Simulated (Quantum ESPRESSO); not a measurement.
# Band extrema and thermoelectric coefficients of NaHO, part 4 of 5

How do electrons and holes move in NaHO? Find the band edges, their curvature and the transport coefficients against doping.

Quantum ESPRESSO 7.5; DFT PBEsol, scalar-relativistic, plane waves, GBRV ultrasoft pseudopotentials.

So far, gap on the ground-state mesh (eV): step 2 (a first look on a coarse mesh) 3.21; step 3 (relaxation) 3.36. The relaxed cell has a = 3.757, c = 7.393 Å (conventional setting).

### 5. Band mesh and path

Transport needs the bands over the whole zone. They are solved at fixed density on 12×12×12 points, with empty bands.

File nscf.in:

```
&CONTROL
  verbosity = 'high'
  calculation = 'nscf'
  prefix      = 'x'
  outdir      = './tmp'
  pseudo_dir  = './pseudo'
/
&SYSTEM
  nbnd = 17
  ibrav       = 0
  nat         = 3
  ntyp        = 3
  ecutwfc     = 45.0
  ecutrho     = 270.0
  occupations = 'fixed'
/
&ELECTRONS
  diago_full_acc = .true.
  diago_thr_init = 1.0d-9
  conv_thr         = 1.0d-12
  mixing_beta      = 0.7
  electron_maxstep = 100
/
ATOMIC_SPECIES
 Na     22.9898  Na.upf
 H       1.0080  H.upf
 O      15.9990  O.upf
CELL_PARAMETERS angstrom
     1.878585721    1.084601972    2.464247079
    -1.878585721    1.084601972    2.464247079
     0.000000000   -2.169203944    2.464247079
ATOMIC_POSITIONS crystal
 Na     0.017085972   0.017085972   0.017085972
 H      0.614552942   0.614552942   0.614552942
 O      0.481566086   0.481566086   0.481566086
K_POINTS automatic
 12 12 12 0 0 0
```

On the command line:

```bash
$ OMP_NUM_THREADS=1 mpirun -n 4 pw.x -nk 4 -in nscf.in > nscf.out
```

What it wrote:

```text
[banner, memory and clock lines left out]
Program PWSCF v.7.5

     Atomic positions and unit cell read from directory:
     ./tmp/x.save/

     Message from routine setup:
     using ibrav=0 with symmetry is DISCOURAGED, use correct ibrav instead

     G-vector sticks info

     bravais-lattice index     =            0
     lattice parameter (alat)  =       6.2039  a.u.
     unit-cell volume          =     203.2982 (a.u.)^3
     number of atoms/cell      =            3
     number of atomic types    =            3
     number of electrons       =        16.00
     number of Kohn-Sham states=           17
     kinetic-energy cutoff     =      45.0000  Ry
     charge density cutoff     =     270.0000  Ry
     Exchange-correlation= SLA  PW   PSX  PSC
                           (   1   4  10   8   0   0   0)

     celldm(1)=   6.203934  celldm(2)=   0.000000  celldm(3)=   0.000000
     celldm(4)=   0.000000  celldm(5)=   0.000000  celldm(6)=   0.000000

     crystal axes: (cart. coord. in units of alat)
               a(1) = (   0.572220   0.330371   0.750613 )
               a(2) = (  -0.572220   0.330371   0.750613 )
               a(3) = (   0.000000  -0.660742   0.750613 )

     reciprocal axes: (cart. coord. in units 2 pi/alat)
               b(1) = (  0.873790  0.504483  0.444082 )
               b(2) = ( -0.873790  0.504483  0.444082 )
               b(3) = ( -0.000000 -1.008966  0.444082 )

     PseudoPot. # 1 for Na read from file:
     ./pseudo/Na.upf
     Pseudo is Ultrasoft, Zval =  9.0
     Using radial grid of  819 points,  5 beta functions with:
                l(1) =   0
                l(2) =   0
                l(3) =   1
                l(4) =   1
                l(5) =   2
     Q(r) pseudized with  8 coefficients,  rinner =    1.250   1.250   1.250
                                                       1.250   1.250

     PseudoPot. # 2 for H  read from file:
     ./pseudo/H.upf
     Pseudo is Ultrasoft, Zval =  1.0
     Using radial grid of  615 points,  2 beta functions with:
                l(1) =   0
                l(2) =   0
     Q(r) pseudized with  8 coefficients,  rinner =    0.700

     PseudoPot. # 3 for O  read from file:
     ./pseudo/O.upf
     Pseudo is Ultrasoft + core correction, Zval =  6.0
     Using radial grid of  737 points,  5 beta functions with:
                l(1) =   0
                l(2) =   0
                l(3) =   1
                l(4) =   1
                l(5) =   2
     Q(r) pseudized with  8 coefficients,  rinner =    0.900   0.900   0.900
                                                       0.900   0.900

     atomic species   valence    mass     pseudopotential
     Na                9.00    22.98980     Na( 1.00)
     H                 1.00     1.00800     H ( 1.00)
     O                 6.00    15.99900     O ( 1.00)

      6 Sym. Ops. (no inversion) found

   Cartesian axes

     site n.     atom                  positions (alat units)
         1        Na     tau(   1) = (   0.0000000  -0.0000000   0.0384748  )
         2        H      tau(   2) = (  -0.0000000   0.0000000   1.3838740  )
         3        O      tau(   3) = (   0.0000000   0.0000000   1.0844090  )

   Crystallographic axes

     site n.     atom                  positions (cryst. coord.)
         1        Na     tau(   1) = (  0.0170860  0.0170860  0.0170860  )
         2        H      tau(   2) = (  0.6145529  0.6145529  0.6145529  )
         3        O      tau(   3) = (  0.4815661  0.4815661  0.4815661  )

     number of k points=   189
                       cart. coord. in units 2pi/alat
        k(    1) = (   0.0000000   0.0000000   0.0000000), wk =   0.0011574
        k(    2) = (  -0.0000000  -0.0840805   0.0370068), wk =   0.0069444
        k(    3) = (  -0.0000000  -0.1681610   0.0740136), wk =   0.0069444
        k(    4) = (  -0.0000000  -0.2522416   0.1110204), wk =   0.0069444
        k(    5) = (  -0.0000000  -0.3363221   0.1480272), wk =   0.0069444
        k(    6) = (  -0.0000000  -0.4204026   0.1850340), wk =   0.0069444
        [...]

                       cryst. coord.
        k(    1) = (   0.0000000   0.0000000   0.0000000), wk =   0.0011574
        k(    2) = (   0.0000000   0.0000000   0.0833333), wk =   0.0069444
        k(    3) = (   0.0000000   0.0000000   0.1666667), wk =   0.0069444
        k(    4) = (   0.0000000   0.0000000   0.2500000), wk =   0.0069444
        k(    5) = (   0.0000000   0.0000000   0.3333333), wk =   0.0069444
        k(    6) = (   0.0000000   0.0000000   0.4166667), wk =   0.0069444
        [...]

     Dense  grid:    15211 G-vectors     FFT dimensions: (  36,  36,  36)

     Smooth grid:     8275 G-vectors     FFT dimensions: (  27,  27,  27)

     Dynamical RAM for                 wfc:       0.27 MB

     Dynamical RAM for     wfc (w. buffer):       0.27 MB

     Dynamical RAM for           str. fact:       0.70 MB

     Dynamical RAM for           local pot:       0.00 MB

     Dynamical RAM for          nlocal pot:       0.44 MB

     Dynamical RAM for                qrad:       2.83 MB

     Dynamical RAM for          rho,v,vnew:       1.76 MB

     Dynamical RAM for           G-vectors:       0.93 MB

     Dynamical RAM for          h,s,v(r/c):       0.05 MB

     Dynamical RAM for          <psi|beta>:       0.01 MB

     Dynamical RAM for                 psi:       0.54 MB

     Dynamical RAM for                hpsi:       0.54 MB

     Dynamical RAM for                spsi:       0.54 MB

     Dynamical RAM for      wfcinit/wfcrot:       0.54 MB

     Dynamical RAM for           addusdens:       6.38 MB

     Check: negative core charge=   -0.000003

     The potential is recalculated from file :
     ./tmp/x.save/charge-density

     Starting wfcs are   10 randomized atomic wfcs +    7 random wfcs

     Band Structure Calculation
     Davidson diagonalization with overlap

     Computing kpt #:     1  of    48 on this pool

     Computing kpt #:     2  of    48 on this pool

     Computing kpt #:     3  of    48 on this pool

     Computing kpt #:     4  of    48 on this pool

     Computing kpt #:     5  of    48 on this pool

     Computing kpt #:     6  of    48 on this pool

     Computing kpt #:     7  of    48 on this pool

     Computing kpt #:     8  of    48 on this pool

     Computing kpt #:     9  of    48 on this pool

     Computing kpt #:    10  of    48 on this pool

     Computing kpt #:    11  of    48 on this pool

     Computing kpt #:    12  of    48 on this pool

     Computing kpt #:    13  of    48 on this pool

     Computing kpt #:    14  of    48 on this pool

     Computing kpt #:    15  of    48 on this pool

     Computing kpt #:    16  of    48 on this pool

[...]
Computing kpt #:    41  of    48 on this pool

     Computing kpt #:    42  of    48 on this pool

     Computing kpt #:    43  of    48 on this pool

     Computing kpt #:    44  of    48 on this pool

     Computing kpt #:    45  of    48 on this pool

     Computing kpt #:    46  of    48 on this pool

     Computing kpt #:    47  of    48 on this pool

     Computing kpt #:    48  of    48 on this pool

     ethr =  1.00E-09,  avg # of iterations = 23.6

     End of band structure calculation

          k = 0.0000 0.0000 0.0000 (  1047 PWs)   bands (ev):

   -46.9025 -18.9725 -18.9725 -18.9560 -15.1820  -1.3260   1.9091   1.9091
     5.2661  15.0657  15.0657  15.4698  19.5330  20.5888  20.5888  23.0173
    23.0173

          k =-0.0000-0.0841 0.0370 (  1049 PWs)   bands (ev):

   -46.9021 -18.9830 -18.9723 -18.9578 -15.1545  -1.3776   1.7320   1.9018
     5.5287  14.3871  15.1530  15.9245  19.5927  20.2497  21.1070  22.9771
    23.3835

          k =-0.0000-0.1682 0.0740 (  1043 PWs)   bands (ev):

   -46.9010 -19.0134 -18.9718 -18.9603 -15.0795  -1.5279   1.3575   1.8820
     6.1557  13.4711  15.3882  16.3601  19.6566  19.7468  22.1936  23.1211
    24.0292

          k =-0.0000-0.2522 0.1110 (  1038 PWs)   bands (ev):

   -46.8996 -19.0545 -18.9712 -18.9628 -14.9768  -1.7532   0.9986   1.8552
     6.9071  12.6371  15.6850  16.6870  19.2277  20.0278  22.2846  24.3868
    24.5138

     [... levels at further points cut ...]
          k = 0.0000 0.0000-0.6661 (  1054 PWs)   bands (ev):

   -46.8904 -19.1035 -18.9972 -18.9972 -14.5510  -3.3236   1.2996   1.2996
     9.0934  12.2375  15.3248  15.3248  19.7421  19.8460  19.8460  20.3741
    28.2205

     highest occupied, lowest unoccupied level (ev):     1.9091    5.2661

     XML data file, pseudopotentials, collected wavefunctions
```

Elapsed: 4.1 s, on 4 MPI ranks of AMD EPYC 9R45 (Zen 5), shared host; peak memory 0.09 GiB.

This step gave:

* gap on the band mesh: 3.357 eV

### 6. Bands along a path

The levels are followed along a path through the zone.

A path through the symmetry points, for the eye.

bands.in, as its differences from nscf.in of step 5:

```diff
@@ -2,3 +2,3 @@
   verbosity = 'high'
-  calculation = 'nscf'
+  calculation = 'bands'
   prefix      = 'x'
@@ -35,3 +35,12 @@
  O      0.481566086   0.481566086   0.481566086
-K_POINTS automatic
- 12 12 12 0 0 0
+K_POINTS crystal
+ 59
+   0.000000000  0.000000000  0.000000000 1
+   0.062500000  0.062500000  0.062500000 1
+   0.125000000  0.125000000  0.125000000 1
+   0.187500000  0.187500000  0.187500000 1
+   0.250000000  0.250000000  0.250000000 1
+   0.312500000  0.312500000  0.312500000 1
+   0.375000000  0.375000000  0.375000000 1
+   0.437500000  0.437500000  0.437500000 1
+      [... 51 more points cut here ...]
```

On the command line:

```bash
$ OMP_NUM_THREADS=1 mpirun -n 4 pw.x -nk 4 -in bands.in > bands.out
```

What it wrote:

```text
[banner, memory and clock lines left out]
Program PWSCF v.7.5

     Atomic positions and unit cell read from directory:
     ./tmp/x.save/

     Message from routine setup:
     using ibrav=0 with symmetry is DISCOURAGED, use correct ibrav instead

     G-vector sticks info

     bravais-lattice index     =            0
     lattice parameter (alat)  =       6.2039  a.u.
     unit-cell volume          =     203.2982 (a.u.)^3
     number of atoms/cell      =            3
     number of atomic types    =            3
     number of electrons       =        16.00
     number of Kohn-Sham states=           17
     kinetic-energy cutoff     =      45.0000  Ry
     charge density cutoff     =     270.0000  Ry
     Exchange-correlation= SLA  PW   PSX  PSC
                           (   1   4  10   8   0   0   0)

     celldm(1)=   6.203934  celldm(2)=   0.000000  celldm(3)=   0.000000
     celldm(4)=   0.000000  celldm(5)=   0.000000  celldm(6)=   0.000000

     crystal axes: (cart. coord. in units of alat)
               a(1) = (   0.572220   0.330371   0.750613 )
               a(2) = (  -0.572220   0.330371   0.750613 )
               a(3) = (   0.000000  -0.660742   0.750613 )

     reciprocal axes: (cart. coord. in units 2 pi/alat)
               b(1) = (  0.873790  0.504483  0.444082 )
               b(2) = ( -0.873790  0.504483  0.444082 )
               b(3) = ( -0.000000 -1.008966  0.444082 )

     PseudoPot. # 1 for Na read from file:
     ./pseudo/Na.upf
     Pseudo is Ultrasoft, Zval =  9.0
     Using radial grid of  819 points,  5 beta functions with:
                l(1) =   0
                l(2) =   0
                l(3) =   1
                l(4) =   1
                l(5) =   2
     Q(r) pseudized with  8 coefficients,  rinner =    1.250   1.250   1.250
                                                       1.250   1.250

     PseudoPot. # 2 for H  read from file:
     ./pseudo/H.upf
     Pseudo is Ultrasoft, Zval =  1.0
     Using radial grid of  615 points,  2 beta functions with:
                l(1) =   0
                l(2) =   0
     Q(r) pseudized with  8 coefficients,  rinner =    0.700

     PseudoPot. # 3 for O  read from file:
     ./pseudo/O.upf
     Pseudo is Ultrasoft + core correction, Zval =  6.0
     Using radial grid of  737 points,  5 beta functions with:
                l(1) =   0
                l(2) =   0
                l(3) =   1
                l(4) =   1
                l(5) =   2
     Q(r) pseudized with  8 coefficients,  rinner =    0.900   0.900   0.900
                                                       0.900   0.900

     atomic species   valence    mass     pseudopotential
     Na                9.00    22.98980     Na( 1.00)
     H                 1.00     1.00800     H ( 1.00)
     O                 6.00    15.99900     O ( 1.00)

      6 Sym. Ops. (no inversion) found

   Cartesian axes

     site n.     atom                  positions (alat units)
         1        Na     tau(   1) = (   0.0000000  -0.0000000   0.0384748  )
         2        H      tau(   2) = (  -0.0000000   0.0000000   1.3838740  )
         3        O      tau(   3) = (   0.0000000   0.0000000   1.0844090  )

   Crystallographic axes

     site n.     atom                  positions (cryst. coord.)
         1        Na     tau(   1) = (  0.0170860  0.0170860  0.0170860  )
         2        H      tau(   2) = (  0.6145529  0.6145529  0.6145529  )
         3        O      tau(   3) = (  0.4815661  0.4815661  0.4815661  )

     number of k points=    59
                       cart. coord. in units 2pi/alat
        k(    1) = (   0.0000000   0.0000000   0.0000000), wk =   0.0338983
        k(    2) = (  -0.0000000   0.0000000   0.0832653), wk =   0.0338983
        k(    3) = (  -0.0000000   0.0000000   0.1665306), wk =   0.0338983
        k(    4) = (  -0.0000000   0.0000000   0.2497959), wk =   0.0338983
        k(    5) = (  -0.0000000   0.0000000   0.3330612), wk =   0.0338983
        k(    6) = (  -0.0000000   0.0000000   0.4163265), wk =   0.0338983
        [...]

                       cryst. coord.
        k(    1) = (   0.0000000   0.0000000   0.0000000), wk =   0.0338983
        k(    2) = (   0.0625000   0.0625000   0.0625000), wk =   0.0338983
        k(    3) = (   0.1250000   0.1250000   0.1250000), wk =   0.0338983
        k(    4) = (   0.1875000   0.1875000   0.1875000), wk =   0.0338983
        k(    5) = (   0.2500000   0.2500000   0.2500000), wk =   0.0338983
        k(    6) = (   0.3125000   0.3125000   0.3125000), wk =   0.0338983
        [...]

     Dense  grid:    15211 G-vectors     FFT dimensions: (  36,  36,  36)

     Smooth grid:     8275 G-vectors     FFT dimensions: (  27,  27,  27)

     Dynamical RAM for                 wfc:       0.27 MB

     Dynamical RAM for     wfc (w. buffer):       0.27 MB

     Dynamical RAM for           str. fact:       0.70 MB

     Dynamical RAM for           local pot:       0.00 MB

     Dynamical RAM for          nlocal pot:       0.44 MB

     Dynamical RAM for                qrad:       2.83 MB

     Dynamical RAM for          rho,v,vnew:       1.76 MB

     Dynamical RAM for           G-vectors:       0.93 MB

     Dynamical RAM for          h,s,v(r/c):       0.05 MB

     Dynamical RAM for          <psi|beta>:       0.01 MB

     Dynamical RAM for                 psi:       0.54 MB

     Dynamical RAM for                hpsi:       0.54 MB

     Dynamical RAM for                spsi:       0.54 MB

     Dynamical RAM for      wfcinit/wfcrot:       0.54 MB

     Dynamical RAM for           addusdens:       6.38 MB

     Check: negative core charge=   -0.000003

     The potential is recalculated from file :
     ./tmp/x.save/charge-density

     Starting wfcs are   10 randomized atomic wfcs +    7 random wfcs

     Band Structure Calculation
     Davidson diagonalization with overlap

     Computing kpt #:     1  of    15 on this pool

     Computing kpt #:     2  of    15 on this pool

     Computing kpt #:     3  of    15 on this pool

     Computing kpt #:     4  of    15 on this pool

     Computing kpt #:     5  of    15 on this pool

     Computing kpt #:     6  of    15 on this pool

     Computing kpt #:     7  of    15 on this pool

     Computing kpt #:     8  of    15 on this pool

     Computing kpt #:     9  of    15 on this pool

     Computing kpt #:    10  of    15 on this pool

     Computing kpt #:    11  of    15 on this pool

     Computing kpt #:    12  of    15 on this pool

     Computing kpt #:    13  of    15 on this pool

     Computing kpt #:    14  of    15 on this pool

     Computing kpt #:    15  of    15 on this pool

     ethr =  1.00E-09,  avg # of iterations = 24.8

     End of band structure calculation

          k = 0.0000 0.0000 0.0000 (  1047 PWs)   bands (ev):

   -46.9025 -18.9725 -18.9725 -18.9560 -15.1820  -1.3260   1.9091   1.9091
     5.2661  15.0657  15.0657  15.4698  19.5330  20.5888  20.5888  23.0173
    23.0173

          k =-0.0000 0.0000 0.0833 (  1036 PWs)   bands (ev):

   -46.9020 -18.9734 -18.9734 -18.9625 -15.1581  -1.4329   1.8835   1.8835
     5.4648  14.9661  15.1581  15.1581  20.0354  20.1944  20.1944  23.4032
    23.4032

          k =-0.0000 0.0000 0.1665 (  1048 PWs)   bands (ev):

   -46.9007 -18.9807 -18.9762 -18.9762 -15.0902  -1.7133   1.8117   1.8117
     6.0121  13.9563  15.4045  15.4045  19.4757  19.4757  20.9226  24.1068
    24.1068

          k =-0.0000 0.0000 0.2498 (  1054 PWs)   bands (ev):

   -46.8987 -19.0066 -18.9802 -18.9802 -14.9886  -2.0836   1.7075   1.7075
     6.7953  12.9464  15.6981  15.6981  18.8888  18.8888  21.3771  24.6387
    24.7682

     [... levels at further points cut ...]
          k = 0.0000 0.0000 0.0000 (  1047 PWs)   bands (ev):

   -46.9025 -18.9725 -18.9725 -18.9560 -15.1820  -1.3260   1.9091   1.9091
     5.2661  15.0657  15.0657  15.4698  19.5330  20.5888  20.5888  23.0173
    23.0173

     XML data file, pseudopotentials, collected wavefunctions
```

It took 2.3 s on 4 MPI ranks; peak memory 0.09 GiB; 8.1 s of CPU time.

Electronic bands along the path, in eV, zero at the Fermi or highest occupied level of the dense run; v1 is the highest filled band, c1 the lowest empty one:

| point | v3 | v2 | v1 | c1 |
| --- | --- | --- | --- | --- |
| Γ | -3.23 | 0.00 | 0.00 | 3.36 |
| halfway | -4.38 | -0.32 | -0.32 | 5.77 |
| T | -5.23 | -0.61 | -0.61 | 7.18 |
| halfway | -5.07 | -0.78 | -0.66 | 7.65 |
| H2 | -4.68 | -0.97 | -0.83 | 8.27 |
| jump to H0 | -4.68 | -0.97 | -0.83 | 8.27 |
| halfway | -4.22 | -1.22 | -0.62 | 7.45 |
| L | -4.16 | -1.35 | -0.11 | 6.43 |
| halfway | -3.66 | -0.91 | -0.05 | 5.00 |
| Γ | -3.23 | 0.00 | 0.00 | 3.36 |
| halfway | -3.69 | -1.27 | -0.25 | 5.76 |
| S0 | -4.43 | -1.11 | -0.61 | 7.91 |
| jump to S2 | -4.43 | -1.11 | -0.61 | 7.91 |
| halfway | -4.53 | -0.92 | -0.65 | 7.99 |
| F | -4.56 | -0.84 | -0.67 | 7.99 |
| halfway | -4.00 | -0.57 | -0.45 | 5.78 |
| Γ | -3.23 | 0.00 | 0.00 | 3.36 |

The electronic bands as a text plot (rows in eV; labels by their first letter):

```
    8.0 |             ++++++                       ++++++
    7.4 |        +++++      +                    ++      +
    6.9 |       +            ++                           +
    6.3 |      +               +++             ++
    5.7 |    ++                   ++          +            +
    5.2 |                           +        +              ++
    4.6 |   +                        ++
    4.1 |  +                           +   ++                 +
    3.5 |++                             +++                    ++
    2.9 |
    2.4 |
    1.8 |
    1.2 |
    0.7 |
    0.1 |***                   ***************                ***
   -0.4 |   ************    ***      ***  *** *****************
   -1.0 |             ********    ***        **    *******
   -1.6 |                     ****             ****
   -2.1 |
   -2.7 |
   -3.3 |**                          *********                ***
   -3.8 |  **                     ***         ****         ***
   -4.4 |    **          *********                *********
   -5.0 |      **********
         Γ         T   H|H      L        Γ        S|S F         Γ
```

On this path the gap is direct, 3.36 eV, with the valence top at Γ and the conduction bottom at Γ.

(Continued in part 5 of 5.)

[Launcher and loader lines and one remark on files are left out of these logs.]

[Logs are printed without paths, hosts, clocks, repeated set-up lines and the standing remarks that a program may print on its own settings, such as how far it seeks lower states.]

[Hosts, paths, dates, database ids (printed as entryN), source tags and the programs' standing remarks are cut or masked in the printed files.]
